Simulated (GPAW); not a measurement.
# LiBr (Fm-3m): changed settings of a GW run in GPAW

Aim: change inputs of a GW run on LiBr (Fm-3m) and see what moves.

Calculated with GPAW 26.7.0; PBE and many-body steps on it, plane waves.

### Step 1. Set-up

The structure is cubic, space group Fm-3m (No. 225). The conventional cell has a = 5.501 Å, b = 5.501 Å, c = 5.501 Å, α = 90.00°, β = 90.00°, γ = 90.00°. Nearest to Li lie 6 Br at 2.75 Å. Nearest to Br lie 6 Li at 2.75 Å. Farther neighbours and most contacts between anions are not listed.

Structure file:

```
Li Br
1.0
     0.00000    2.75065    2.75065
     2.75065    0.00000    2.75065
     2.75065    2.75065    0.00000
Li Br
1 1
Direct
  0.00000 0.00000 0.00000
  0.50000 0.50000 0.50000
```

The cell and positions come from the Crystallography Open Database and are kept as given unless a step says otherwise.

### Step 2. Base

This step: GPAW 26.7.0; G0W0 on PBE, plane waves, PAW.

Now the one-shot GW correction: screening in the RPA, then the self-energy of the levels asked for.

File run.py:

```python
import json
import numpy as np
from gpaw.mpi import world
from gpaw.response.g0w0 import G0W0

gw = G0W0('full.gpw',
    filename='gw',
    kpts=[0],
    bands=(2, 6),
    ecut=75,
    nbands=61,
    integrate_gamma='WS',
    ppa=True)
gw.calculate()
res = {mode: {k: v for k, v in r.items() if k != 'sigma_eskwn'}
       for mode, r in gw.all_results.items()}

if world.rank == 0:
    with open('result.json', 'w') as f:
        json.dump(res, f, default=lambda x: x.tolist())
```

Command:

```
$ mpirun -n 4 gpaw python run.py
```

Numbers of over 12 decimals in the logs are rounded to 6 here.

Output:

```text
Using integrator: PointIntegrator
FrequencyGridDescriptor(from 0.000+0.000j to 0.000+27.211j eV, 2 points)
Nonperiodic BCs:  [False False False]
Using integrator: PointIntegrator
FrequencyGridDescriptor(from 0.000+0.000j to 0.000+27.211j eV, 2 points)
Nonperiodic BCs:  [False False False]
  ___  _ _ _
 |   || | | |
 | | || | | |
 |__ ||_____|
 |___|

BZ k-points: Symmetries present (total): 48

  [... matrices ...]
64 k-points: 4 x 4 x 4 Monkhorst-Pack grid + [1/8,1/8,1/8]
8 k-points in the irreducible part of the Brillouin zone
       k-points in crystal coordinates                weights
   0:     0.00000000    0.00000000    0.00000000          1/64
   1:     0.25000000    0.25000000    0.00000000          6/64
   2:     0.25000000    0.25000000    0.25000000          8/64
   3:     0.50000000    0.25000000   -0.25000000          6/64
   4:     0.50000000    0.25000000    0.25000000         12/64
   5:     0.50000000    0.50000000    0.00000000          3/64
   6:     0.50000000    0.50000000    0.25000000         24/64
   7:     0.50000000    0.50000000    0.50000000          4/64

Distributing spins, k-points and bands (1 x 1 x 4) over 4 processes
Number of blocks: 1

Quasi particle states:
k-points (IBZ indices): [0]
Band range: (2, 6)
  [... matrices ...]
Computational parameters:
Plane wave cut-off: 75 eV
Number of bands: 61
Coulomb cutoff: None
Broadening: 0.1 eV

fxc modes: GW
Kernel: RPA
Using Godby-Needs plasmon-pole approximation:
  Fitting energy: i*E0, E0 = 1.000 Hartree
Summing all q:

Calculating screened Coulomb potential
No Coulomb truncation
FrequencyGridDescriptor(from 0.000+0.000j to 0.000+27.211j eV, 2 points)
Removing empty qpoint cache files...

Calculating chi0 body with:
    Ground state adapter containing:
    Number of spins: 1
    Number of kpoints: 64
    Number of irreducible kpoints: 8
    Number of completely occupied states: 4
    Number of partially occupied states: 4
    Occupied states memory: 0.84375 M / cpu

    Linear response parametrization:
    q_c: [0.0, 0.0, 0.0]
    Number of frequency points: 2
    Planewave cutoff: 75.0
    Number of bands: 61
    Number of planewaves: 59
    Broadening (eta): 1e-06
    comm.size: 4
    kncomm.size: 4
    blockcomm.size: 1

    Memory estimate of potentially large arrays:
        chi0_wGG: 0.106232 M / cpu
Integrating chi0 body.

Symmetries of q_c:
    Direct symmetries (Uq -> q): 48
    Indirect symmetries (TUq -> q): 0
In total 48 allowed symmetries.

  [... matrices ...]
8 groups of equivalent kpoints. 87.5% reduction.

Integral kind: response function
Integrating chi0 head and wings.

Symmetries of q_c:
    Direct symmetries (Uq -> q): 48
    Indirect symmetries (TUq -> q): 0
In total 48 allowed symmetries.

  [... matrices ...]
8 groups of equivalent kpoints. 87.5% reduction.

Integral kind: response function wings

Calculating chi0 body with:
    Ground state adapter containing:
    Number of spins: 1
    Number of kpoints: 64
    Number of irreducible kpoints: 8
    Number of completely occupied states: 4
    Number of partially occupied states: 4
    Occupied states memory: 0.84375 M / cpu

    Linear response parametrization:
[... the further q-points ...]

Results:
f:      Occupation numbers
eps:     KS-eigenvalues [eV]
vxc:     KS vxc [eV]
exx:     Exact exchange [eV]
sigma:   Self-energies [eV]
dsigma:  Self-energy derivatives
Z:       Renormalization factors
qp:      QP-energies [eV]

k-point 0 (0): (0.000, 0.000, 0.000)                GW
band       f     eps     vxc     exx   sigma  dsigma       Z      qp
                                                                   GW
   2   1.000   0.844 -16.264 -19.872   2.088  -0.223   0.818  -0.399
   3   1.000   0.844 -16.264 -19.872   2.088  -0.223   0.818  -0.398
   4   0.000   5.781 -10.392  -6.204  -3.265  -0.182   0.846   6.561
   5   0.000  11.387  -9.104  -4.408  -3.578  -0.199   0.834  12.319
```

Run time: 12 s. Hardware: 4 MPI ranks of Arm Neoverse V1, shared host; peak memory 0.91 GiB; 46 s of CPU time.

This step gave:

```yaml
g0w0_gap_on_the_points_computed: 6.959 eV
least_direct_g0w0_gap_on_the_computed_points: 6.959 eV
z_at_the_valence_top: 0.8176
z_at_the_conduction_bottom: 0.8459
starting_gap_on_the_mesh: 4.936 eV
k_of_the_valence_top: 0, 0, 0
k_of_the_conduction_bottom: 0, 0, 0
```

The gap on the mesh goes from 4.94 eV to 6.96 eV, a correction of +2.02 eV.

### Step 3. Low response cutoff

Edit run.py of step 2 so:

```diff
@@ -9,4 +9,4 @@
     bands=(2, 6),
-    ecut=75,
-    nbands=61,
+    ecut=30,
+    nbands=94,
     integrate_gamma='WS',
```

Command:

```
$ mpirun -n 4 gpaw python run.py
```

Output:

```text
Using integrator: PointIntegrator
FrequencyGridDescriptor(from 0.000+0.000j to 0.000+27.211j eV, 2 points)
Nonperiodic BCs:  [False False False]
Using integrator: PointIntegrator
FrequencyGridDescriptor(from 0.000+0.000j to 0.000+27.211j eV, 2 points)
Nonperiodic BCs:  [False False False]
  ___  _ _ _
 |   || | | |
 | | || | | |
 |__ ||_____|
 |___|

BZ k-points: Symmetries present (total): 48

  [... matrices ...]
64 k-points: 4 x 4 x 4 Monkhorst-Pack grid + [1/8,1/8,1/8]
8 k-points in the irreducible part of the Brillouin zone
       k-points in crystal coordinates                weights
   0:     0.00000000    0.00000000    0.00000000          1/64
   1:     0.25000000    0.25000000    0.00000000          6/64
   2:     0.25000000    0.25000000    0.25000000          8/64
[...]
6:     0.50000000    0.50000000    0.25000000         24/64
   7:     0.50000000    0.50000000    0.50000000          4/64

Distributing spins, k-points and bands (1 x 1 x 4) over 4 processes
Number of blocks: 1

Quasi particle states:
k-points (IBZ indices): [0]
Band range: (2, 6)
  [... matrices ...]
Computational parameters:
Plane wave cut-off: 30 eV
Number of bands: 94
Coulomb cutoff: None
Broadening: 0.1 eV

fxc modes: GW
Kernel: RPA
Using Godby-Needs plasmon-pole approximation:
  Fitting energy: i*E0, E0 = 1.000 Hartree
Summing all q:

Calculating screened Coulomb potential
No Coulomb truncation
FrequencyGridDescriptor(from 0.000+0.000j to 0.000+27.211j eV, 2 points)
Removing empty qpoint cache files...

Calculating chi0 body with:
    Ground state adapter containing:
    Number of spins: 1
    Number of kpoints: 64
    Number of irreducible kpoints: 8
    Number of completely occupied states: 4
    Number of partially occupied states: 4
    Occupied states memory: 0.84375 M / cpu

    Linear response parametrization:
    q_c: [0.0, 0.0, 0.0]
    Number of frequency points: 2
    Planewave cutoff: 30.0
    Number of bands: 94
    Number of planewaves: 15
    Broadening (eta): 1e-06
    comm.size: 4
    kncomm.size: 4
    blockcomm.size: 1

    Memory estimate of potentially large arrays:
        chi0_wGG: 0.00686646 M / cpu
Integrating chi0 body.

Symmetries of q_c:
    Direct symmetries (Uq -> q): 48
    Indirect symmetries (TUq -> q): 0
In total 48 allowed symmetries.

  [... matrices ...]
8 groups of equivalent kpoints. 87.5% reduction.

Integral kind: response function
Integrating chi0 head and wings.

Symmetries of q_c:
    Direct symmetries (Uq -> q): 48
    Indirect symmetries (TUq -> q): 0
In total 48 allowed symmetries.

  [... matrices ...]
8 groups of equivalent kpoints. 87.5% reduction.

Integral kind: response function wings

Calculating chi0 body with:
    Ground state adapter containing:
    Number of spins: 1
    Number of kpoints: 64
    Number of irreducible kpoints: 8
    Number of completely occupied states: 4
    Number of partially occupied states: 4
    Occupied states memory: 0.84375 M / cpu

    Linear response parametrization:
[... the further q-points ...]

Results:
f:      Occupation numbers
eps:     KS-eigenvalues [eV]
vxc:     KS vxc [eV]
exx:     Exact exchange [eV]
sigma:   Self-energies [eV]
dsigma:  Self-energy derivatives
Z:       Renormalization factors
qp:      QP-energies [eV]

k-point 0 (0): (0.000, 0.000, 0.000)                GW
band       f     eps     vxc     exx   sigma  dsigma       Z      qp
                                                                   GW
   2   1.000   0.844 -16.264 -19.872   2.337  -0.208   0.828  -0.208
   3   1.000   0.844 -16.264 -19.872   2.337  -0.208   0.828  -0.207
   4   0.000   5.781 -10.392  -6.204  -3.356  -0.180   0.848   6.485
   5   0.000  11.387  -9.104  -4.408  -3.530  -0.187   0.843  12.369
```

The job ended after 15 s (4 MPI ranks; peak memory 0.96 GiB).

Numbers from this step:

| Quantity | Value |
| --- | --- |
| G0W0 gap on the points computed | 6.693 eV |
| least direct G0W0 gap on the computed points | 6.693 eV |
| Z at the valence top | 0.8279 |
| Z at the conduction bottom | 0.8478 |
| starting gap on the mesh | 4.936 eV |
| k of the valence top | 0, 0, 0 |
| k of the conduction bottom | 0, 0, 0 |

### Step 4. Bands and relbands together

Edit run.py of step 3 so:

```diff
@@ -9,6 +9,7 @@
     bands=(2, 6),
-    ecut=30,
+    ecut=100,
     nbands=94,
     integrate_gamma='WS',
-    ppa=True)
+    ppa=True,
+    relbands=(-1, 1))
 gw.calculate()
```

Command:

```
$ mpirun -n 4 gpaw python run.py
```

Output:

```text
Using integrator: PointIntegrator
FrequencyGridDescriptor(from 0.000+0.000j to 0.000+27.211j eV, 2 points)
Nonperiodic BCs:  [False False False]
Using integrator: PointIntegrator
FrequencyGridDescriptor(from 0.000+0.000j to 0.000+27.211j eV, 2 points)
Nonperiodic BCs:  [False False False]

--- the script ended with ---
ValueError: Use bands or relbands!
```

The job ended after 13 s (4 MPI ranks; peak memory 0.55 GiB).

The run stopped with an error after 13 s.

The program's words: ValueError: Use bands or relbands!

The fault put into this input: bands and relbands together.

### Step 5. The runs together

Times are wall times on 4 MPI ranks of Arm Neoverse V1, shared host, good to a factor of about two.

```csv
run,mesh,bands,screening cutoff (eV),DFT gap (eV),gap on the mesh (eV),direct (eV),time
base,4×4×4,61,75,4.936,6.959,6.959,12 s
low response cutoff,4×4×4,94,30,4.936,6.693,6.693,15 s
```

### Step 6. Outcome

```yaml
base: 6.959 eV
low_response_cutoff: 6.693 eV
known_limits: not at the basis limit; no spin-orbit coupling; coarse k mesh
```

Low response cutoff: −0.266 eV against base (keys changed: ecut_chi and nbands; the shift is their joint effect). Bands and cutoff are finite, so the gap is not at the basis limit. The miss can reach some tenths of an eV and take either sign; the mesh is an error of its own. These stock PAW sets were not made for GW; the filled d or f shell of Br lies in the frozen core, which bears on start and correction. In the G0W0 runs levels were corrected at 1 k point alone, so a gap called «on the mesh» is the least over those, and an edge elsewhere would be missed. The 4×4×4 mesh is coarse for this cell, which bears on the long-range parts of exchange and screening. The many-body steps are scalar-relativistic: spin-orbit coupling is not in them.

[Paths, hosts, dates, memory and timing lines, banners, echoed tables and standing remarks are left out of the program output.]

[Logs are printed without paths, hosts, clocks, repeated set-up lines and the standing remarks that a program may print on its own settings, such as how far it seeks lower states.]

[Runs of the session that timed out or met a known fault of the program may be left out.]

[Hosts, paths, dates, database ids (printed as entryN), source tags and the programs' standing remarks are cut or masked in the printed files.]
